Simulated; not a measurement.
# Angle-resolved view of the (110) face of bcc Ti (6-atom slab), part 2 of 2

Wanted: the bands by layer, the work function or ionisation potential, and valence spectra of the (110) face of bcc Ti (6-atom slab).

DFT, PBEsol, plane-wave PAW, default files, scalar-relativistic.

So far, work function, upper face (eV): step 3 (relaxing the atoms) 4.42.

This is not the structure that Ti takes at ambient pressure and room temperature (hexagonal, No. 194); it is a model or a phase of other conditions.

## (4) Bands by layer (continued)

Shapes are the site's partial DOS without matrix elements, which overweights lines from ligand s bands. Table of intensity, Ti L-alpha by emission energy less the core level's binding energy, zero at the Fermi level; read off at these points:

| emission energy less the core level's binding energy (eV) | intensity, Ti L-alpha (% of the unpolarised maximum) |
| --- | --- |
| -7.58 | 0.215 |
| -7.38 | 0.230 |
| -7.08 | 0.256 |
| -6.88 | 0.276 |
| -6.58 | 0.310 |
| -6.38 | 0.338 |
| -6.08 | 0.388 |
| -5.88 | 0.428 |
| -5.67 | 0.478 |
| -5.38 | 0.576 |
| -5.17 | 0.663 |
| -4.88 | 0.841 |
| -4.67 | 1.01 |
| -4.38 | 1.36 |
| -4.17 | 1.68 |
| -3.98 | 2.12 |
| -3.67 | 3.09 |
| -3.48 | 4.09 |
| -3.17 | 6.51 |
| -2.98 | 9.24 |
| -2.67 | 16.3 |
| -2.48 | 23.4 |
| -2.17 | 37.0 |
| -1.98 | 46.8 |
| -1.77 | 54.6 |
| -1.48 | 57.2 |
| -1.27 | 55.4 |
| -0.97 | 61.5 |
| -0.78 | 76.1 |
| -0.47 | 98.1 |
| -0.38 | 99.9 |
| -0.28 | 96.9 |
| -0.07 | 75.7 |
| 0.03 | 60.0 |
| 0.23 | 30.6 |
| 0.42 | 13.5 |
| 0.72 | 5.18 |
| 0.93 | 3.48 |
| 1.23 | 2.25 |
| 1.43 | 1.79 |

Window up to 0.8 eV. Shell moments, by row:

| element | shell | occupied states an atom | centre of occupied part (eV) | rms width of occupied part (eV) | centre up to the window's top (eV) | rms width up to the window's top (eV) |
| --- | --- | --- | --- | --- | --- | --- |
| Ti | 4s | 0.8587 | -2.749 | 1.3 | -2.409 | 1.568 |
| Ti | 4p* | 0.1529 | -1.077 | 1.06 | -0.3839 | 1.092 |
| Ti | 3d | 2.989 | -1.015 | 0.7899 | -0.5587 | 0.939 |

Shapes are the site's partial DOS without matrix elements, which overweights lines from ligand s bands. Emission peaks, by row:

| line | energy (eV) | height (%) |
| --- | --- | --- |
| Ti L-alpha | -1.55 | 57.61 |
| Ti L-alpha | -0.4 | 100 |

Recipe: projected DOS times atomic cross section and asymmetry factor (unpolarised light, 54.7° from the beam), occupied states only, Fermi edge at 300 K, a Lorentzian width of 0.2 eV growing by 0.05 eV per eV of binding energy, and a resolution of 0.15 eV. Each atom is damped by exp[−depth/(λ cos θ)], θ = 75° from the normal, λ from the universal curve. Curves are cut 10 eV under the photon energy, above any shell that the free atom's threshold puts out of reach, or at the lower edge of the window: 7.6 eV at 21.2 eV, 7.6 eV at 100 eV, 7.6 eV at 150 eV, 7.6 eV at 1486.7 eV and 7.6 eV at 8047.8 eV. A star in tables and legends marks shells that hold the states left over by the projection (2.9 % of the filled ones), a stand-in for orbitals that the files don't project on. Matrix elements of the solid and inelastic losses aren't modelled, nor non-dipole terms, which matter above 3 keV.

How the area divides among the shells (%):

| shell | 21.2 eV | 100 eV | 150 eV | 1486.7 eV | 8047.8 eV |
| --- | --- | --- | --- | --- | --- |
| Ti 4s | 0.9 | 1.5 | 2.2 | 40.9 | 93.6 |
| Ti 4p* | 0.1 | 0.1 | 0.2 | 1.7 | 1.0 |
| Ti 3d | 99.0 | 98.4 | 97.6 | 57.4 | 5.4 |

Cross sections used, in Mb an electron:

| shell | 21.2 eV | 100 eV | 150 eV | 1486.7 eV | 8047.8 eV |
| --- | --- | --- | --- | --- | --- |
| Ti 4s | 0.081 | 0.022 | 0.013 | 2.3e-4 | 4.7e-6 |
| Ti 4p* | 0.049 | 0.0093 | 0.0061 | 5.3e-5 | 2.8e-7 |
| Ti 3d | 2.5 | 0.44 | 0.16 | 9.2e-5 | 7.8e-8 |

Regions along c: top from 15.1 to 22.2 Å, middle from 10.5 to 15.1 Å.

States with weight above 0.08 nearest the zero at (½,0) of the zone, within the window kept, -5.8 to 1.1 eV (levels that the program groups as degenerate share a row):

| E (eV) | weight, total | weight, top | weight, middle |
| --- | --- | --- | --- |
| -1.99 | 1.00 | 0.48 | 0.04 |
| -1.83 | 1.00 | 0.43 | 0.14 |
| -1.60 | 1.00 | 0.27 | 0.45 |
| -1.59 | 1.00 | 0.22 | 0.56 |
| -1.32 | 1.00 | 0.30 | 0.40 |
| -0.60 | 1.00 | 0.31 | 0.39 |
| -0.51 | 1.00 | 0.30 | 0.39 |
| -0.23 | 1.00 | 0.45 | 0.10 |
| 0.34 | 1.00 | 0.27 | 0.47 |
| 0.65 | 1.00 | 0.25 | 0.51 |

States with weight above 0.08 nearest the zero at Γ of the zone, within the window kept, -5.8 to 1.1 eV (levels that the program groups as degenerate share a row):

| E (eV) | weight, total | weight, top | weight, middle |
| --- | --- | --- | --- |
| -0.51 | 1.00 | 0.37 | 0.26 |
| -0.44 | 1.00 | 0.47 | 0.06 |
| -0.10 | 1.00 | 0.47 | 0.06 |
| -0.08 | 1.00 | 0.47 | 0.07 |
| -0.03 | 1.00 | 0.17 | 0.65 |
| 0.43 | 1.00 | 0.20 | 0.61 |
| 0.66 | 1.00 | 0.09 | 0.81 |
| 0.82 | 1.00 | 0.29 | 0.42 |
| 0.82 | 1.00 | 0.32 | 0.35 |
| 0.98 | 1.00 | 0.45 | 0.09 |

States with weight above 0.08 nearest the zero at (0,½) of the zone, within the window kept, -5.8 to 1.1 eV (levels that the program groups as degenerate share a row):

| E (eV) | weight, total | weight, top | weight, middle |
| --- | --- | --- | --- |
| -2.40 | 2.00 | 0.54 | 0.93 |
| -2.16 | 2.00 | 0.76 | 0.48 |
| -1.77 | 2.00 | 0.71 | 0.59 |
| -0.43 | 2.00 | 0.33 | 1.34 |
| -0.28 | 2.00 | 0.66 | 0.69 |
| -0.18 | 2.00 | 0.92 | 0.15 |
| 0.06 | 2.00 | 0.67 | 0.66 |
| 0.45 | 2.00 | 0.70 | 0.60 |

States with weight above 0.08 nearest the zero at (½,½) of the zone, within the window kept, -5.8 to 1.1 eV (levels that the program groups as degenerate share a row):

| E (eV) | weight, total | weight, top | weight, middle |
| --- | --- | --- | --- |
| -2.40 | 2.00 | 0.54 | 0.93 |
| -2.16 | 2.00 | 0.76 | 0.48 |
| -1.77 | 2.00 | 0.71 | 0.59 |
| -0.43 | 2.00 | 0.33 | 1.34 |
| -0.28 | 2.00 | 0.66 | 0.69 |
| -0.18 | 2.00 | 0.92 | 0.15 |
| 0.06 | 2.00 | 0.67 | 0.66 |
| 0.45 | 2.00 | 0.70 | 0.60 |

The largest force component on a free atom is 0.005 eV/Å, so the atoms are at rest for these settings too. At the Fermi level the DOS is 14.60 states/eV a cell, and on the broadened curves Ti 3d holds 86 % of the total there.

## (5) What came out

* work function: 4.42 eV
* states held at the top: -0.10 eV at Γ (47 % on each face); -0.44 eV at Γ (47 % on each face); -1.99 eV at (½,0) (48 % on each face); -2.03 eV at (½,0) (47 % on each face)
* Ti 3d centre of the filled part above −10 eV, from the plotted curve, layer 1: -0.95 eV
* Ti 3d centre of the filled part above −10 eV, from the plotted curve, layer 3: -1.04 eV
* Ti 3d centre of the filled part above −10 eV, from the plotted curve, middle: -1.04 eV

The Fermi level of the (110) face of bcc Ti (6-atom slab) lies 4.42 eV below the vacuum. 4 levels of weight over 0.3 between −3.0 and 1.1 eV at the labelled points keep to the outer layers (over 36 % in the top region, under 6 % in the middle), as surface states do (in so thin a slab a quantum-well level with a node in the middle can look the same); of these the nearest to the zero is at -0.10 eV (Γ). In the main run, from 1486.7 eV towards hard X-rays the Ti 4s share grows by 53 points, as its cross section falls more slowly with photon energy than those of the shells it gains on. Small or evenly spaced maxima in the DOS and spectra can be ripples of the k-mesh or the slab's few quantum-well levels. The slab's own atoms span 10.9 Å, so bulk bands appear as a few quantum-well levels, and states of the two faces can mix.

Wall times of the underlying runs (PBEsol, Ti, cutoff 420 eV), all on 4 threads of AMD EPYC 7B13 (Zen 3), shared host:

| run | atoms | k-mesh | wall time |
| --- | --- | --- | --- |
| SCF | 1 | 10×10×10 | 0.37 s |
| relaxation of atoms | 6 | 18×18×1 | 36 s |
| SCF, states at listed k-points, fields at the nuclei and DOS | 6 | 22×22×1 | 21 s |

[Hosts, paths, dates, database ids (printed as entryN), source tags and the programs' standing remarks are cut or masked in the printed files.]

[Maps of the electrostatic potential energy from the program leave out the sawtooth potential of an applied field or a dipole correction, so their vacuum need not be flat; work functions include it.]
